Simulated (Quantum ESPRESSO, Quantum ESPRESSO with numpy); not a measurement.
# MgS (Niningerite): polar coupling, polarons and model mobilities, part 2 of 2

Estimate the carrier mobilities of MgS (Niningerite) from masses, dielectric constants, phonons and deformation potentials.

Quantum ESPRESSO 7.5; DFT PBEsol, scalar-relativistic, plane waves, PseudoDojo norm-conserving pseudopotentials.

So far, mean eps_0 (ions relaxed, fixed cell): step 6 (dynmat.x) 15.6.

## 8. Models fed with these numbers

The masses and dielectric data now enter closed formulas: Feynman's polaron for polar coupling, and, with the potentials and the stiffness, relaxation times for acoustic, polar and impurity scattering.

This step: DFT PBEsol, scalar-relativistic, plane waves, PseudoDojo norm-conserving pseudopotentials (Quantum ESPRESSO with numpy post-processing).

Numbers from this step:

```
electron hydrogenic level          : 19 meV, effective-mass donor or acceptor, conductivity mass and static constant
electron bohr radius               : 24.3 Å
hole hydrogenic level              : 52.1 meV, effective-mass donor or acceptor, conductivity mass and static constant
hole bohr radius                   : 8.86 Å
Fröhlich estimate of the gap shift : -181.5 meV, zero-point, weak-coupling estimate
Wannier exciton binding            : 109, 13.9 meV, with eps_inf and with eps_static
```

Parabolic valleys; elastic rates added, polar scattering with in-scattering (Rode's ladder). Electrons at 300 K, model:

| n = N_ionised (cm^-3) | mobility (cm²/Vs) | \|S\| (uV/K) | conductivity (S/cm) | power factor (uW/cm K²) |
| --- | --- | --- | --- | --- |
| 1.00e15 | 157 | 998 | 0.0251 | 0.025 |
| 1.00e16 | 156 | 800 | 0.249 | 0.16 |
| 1.00e17 | 149 | 604 | 2.39 | 0.872 |
| 1.00e18 | 128 | 413 | 20.4 | 3.49 |
| 1.00e19 | 97.9 | 229 | 157 | 8.24 |
| 1.00e20 | 83.7 | 91 | 1340 | 11 |

Parabolic valleys; elastic rates added, polar scattering with in-scattering (Rode's ladder). Holes at 300 K, model:

| n = N_ionised (cm^-3) | mobility (cm²/Vs) | \|S\| (uV/K) | conductivity (S/cm) | power factor (uW/cm K²) |
| --- | --- | --- | --- | --- |
| 1.00e15 | 19 | 1211 | 0.00304 | 0.00446 |
| 1.00e16 | 18.9 | 1012 | 0.0304 | 0.0311 |
| 1.00e17 | 18.8 | 815 | 0.3 | 0.199 |
| 1.00e18 | 17.8 | 619 | 2.86 | 1.1 |
| 1.00e19 | 15.3 | 429 | 24.6 | 4.51 |
| 1.00e20 | 13 | 239 | 208 | 11.9 |

Isotropic Froehlich model, one effective LO mode; binding, v, w, mass and radius near 0 K, while the mobility takes v and w at 300 K. Polarons, by row:

| carrier | Froehlich alpha | alpha hw (meV) | Feynman binding energy (meV) | v | w | model mass v²/w² (band masses) | radius (Å) | Hellwarth mobility at 300 K (cm²/Vs) |
| --- | --- | --- | --- | --- | --- | --- | --- | --- |
| electron | 1.14 | 55.5 | 56.5 | 3.08 | 2.8 | 1.21 | 35.3 | 81.5 |
| hole | 2.59 | 126 | 131 | 3.3 | 2.57 | 1.64 | 10 | 9.26 |

300 K, model. Mobility against carriers; values in cm²/Vs:

| carriers (cm^-3) | electron, mobility | hole, mobility |
| --- | --- | --- |
| 1.0e15 | 157 | 19 |
| 1.0e16 | 156 | 18.9 |
| 1.0e17 | 149 | 18.8 |
| 1.0e18 | 128 | 17.8 |
| 1.0e19 | 97.9 | 15.3 |
| 1.0e20 | 83.7 | 13 |

Models at n = N_ionised = 1e16 cm^-3; no intervalley or optical deformation scattering. Electron mobility against temperature; values in cm²/Vs:

| temperature (K) | Hellwarth polaron | acoustic | polar optical | impurity | total |
| --- | --- | --- | --- | --- | --- |
| 100 | 1610 | 52500 | 10100 | 24700 | 5290 |
| 150 | 343 | 28600 | 1420 | 39600 | 1230 |
| 200 | 165 | 18600 | 493 | 56000 | 464 |
| 300 | 81.5 | 10100 | 160 | 92200 | 156 |
| 400 | 57.6 | 6560 | 90.5 | 1.3e5 | 88.8 |
| 500 | 46.5 | 4690 | 65.2 | 1.8e5 | 64.1 |
| 700 | 35.9 | 2830 | 45.9 | 2.7e5 | 45 |

Models at n = N_ionised = 1e16 cm^-3; no intervalley or optical deformation scattering. The hole mobility by temperature; values in cm²/Vs:

| temperature (K) | Hellwarth polaron | acoustic | polar optical | impurity | total |
| --- | --- | --- | --- | --- | --- |
| 100 | 182 | 418 | 1620 | 15800 | 294 |
| 150 | 38.5 | 228 | 228 | 26100 | 105 |
| 200 | 18.5 | 148 | 79.3 | 37600 | 48.7 |
| 300 | 9.26 | 80.5 | 25.7 | 63100 | 18.9 |
| 400 | 6.69 | 52.3 | 14.5 | 91600 | 11.2 |
| 500 | 5.53 | 37.4 | 10.5 | 1.2e5 | 8.07 |
| 700 | 4.44 | 22.6 | 7.37 | 1.9e5 | 5.4 |

Formulas: α = (e²/4πε₀ħ)(1/ε∞ − 1/ε₀)√(m/2ħω) with the density-of-states mass of one valley; Feynman's variational v and w at temperature (Ōsaka), with Hellwarth's mobility on the conductivity mass; acoustic rate ∝ D² kT g(E)/C; Brooks–Herring impurities; elastic rates added at each energy, and the polar term solved with its in-scattering on Rode's ladder of energies E ± ħω; hydrogenic level 13.6 eV · m/ε₀² on the conductivity mass.

The models took:

| Quantity | Value |
| --- | --- |
| masses from | DFT PBEsol, scalar-relativistic, plane waves, PseudoDojo norm-conserving pseudopotentials  |
| coupling from | DFT PBEsol, scalar-relativistic, plane waves, PseudoDojo norm-conserving pseudopotentials  |
| ε∞ | 5.589  |
| ε static | 15.61  |
| LO energy | 48.56 meV, effective (Hellwarth-Biaggio B) |
| longitudinal modulus | 145.5 GPa |
| potential reference | deepest semicore band  |
| electron DOS mass | 0.353 m_e, one valley and band |
| electron conductivity mass | 0.34 m_e |
| electron valleys or bands | 3  |
| electron deformation potential | 3.51 eV (0.5 at least) |
| hole DOS mass | 1.82 m_e, one valley and band |
| hole conductivity mass | 0.932 m_e |
| hole valleys or bands | 3  |
| hole deformation potential | 6.95 eV (0.5 at least) |

## 9. Summary of results

```
electron polaron                           : α = 1.14, binding 56.5 meV, Hellwarth mobility (polar modes) 81.5 cm²/Vs at 300 K
hole polaron                               : α = 2.59, binding 131 meV, Hellwarth mobility (polar modes) 9.26 cm²/Vs at 300 K
electron mobility, model, 300 K, 1e17 cm⁻³ : 149 cm²/Vs
hole mobility, model, 300 K, 1e17 cm⁻³     : 18.8 cm²/Vs
electron hydrogenic level                  : 19 meV, effective-mass donor or acceptor, conductivity mass and static constant
electron bohr radius                       : 24.3 Å
hole hydrogenic level                      : 52.1 meV, effective-mass donor or acceptor, conductivity mass and static constant
hole bohr radius                           : 8.86 Å
Fröhlich estimate of the gap shift         : -181.5 meV, zero-point, weak-coupling estimate
Wannier exciton binding                    : 109, 13.9 meV, with eps_inf and with eps_static
```

What this shows: Both carriers couple with intermediate strength, and form large polarons of raised mass. The continuum model cannot tell whether a carrier traps itself on a few atoms, as holes do in many halides and oxides. Two models stand side by side: the polaron model dresses the carrier and counts polar modes alone, while the relaxation-time model keeps the bare mass and adds acoustic and impurity scattering, so their mobilities need not agree. Hellwarth's formula also reads low where kT is well under the phonon energy, by about 3kT/2ħω. For electrons at 300 K and 1e16 cm⁻³ the polar optical scattering limits the model's mobility. For holes at 300 K and 1e16 cm⁻³ the polar optical scattering limits the model's mobility. These are closed-form models on parabolic, isotropic bands, good for trends. They leave out intervalley, optical deformation and piezoelectric scattering, so where polar coupling is weak the mobilities can be several times too high, for holes up to ten times. Semilocal functionals usually give gaps that are too small, and light masses that are too light along with them. Without spin–orbit coupling the valence top is threefold; the coupling would split off one band and change the heavy-hole masses.

Measured cost of this study's runs, whether or not they are used above (PBEsol, MgS, 2 atoms, cutoff 84 Ry), on shared hosts:

| program | run | k-mesh | hardware | runs | wall time |
| --- | --- | --- | --- | --- | --- |
| Quantum ESPRESSO's pw.x | SCF | 8×8×8 | 4 MPI ranks of Arm Neoverse V1 | 1 | 7 s |
| Quantum ESPRESSO's pw.x | bands at fixed density | – | 4 MPI ranks of Arm Neoverse V1 | 1 | 24 s |
| Quantum ESPRESSO's ph.x | phonons by linear response | 8×8×8 | 4 MPI ranks of Arm Neoverse V1 | 1 | 1.8 min |
| Quantum ESPRESSO's dynmat.x | zone-centre modes, IR and Raman | 8×8×8 | 1 thread of Arm Neoverse V1 | 2 | 0.45 s each |

Each time is that of one step. Some steps read the files of earlier runs, which need not all be listed here.

[Launcher and loader lines and one remark on files are left out of these logs.]

[Logs are printed without paths, hosts, clocks, repeated set-up lines and the standing remarks that a program may print on its own settings, such as how far it seeks lower states.]

[Hosts, paths, dates, database ids (printed as entryN), source tags and the programs' standing remarks are cut or masked in the printed files.]
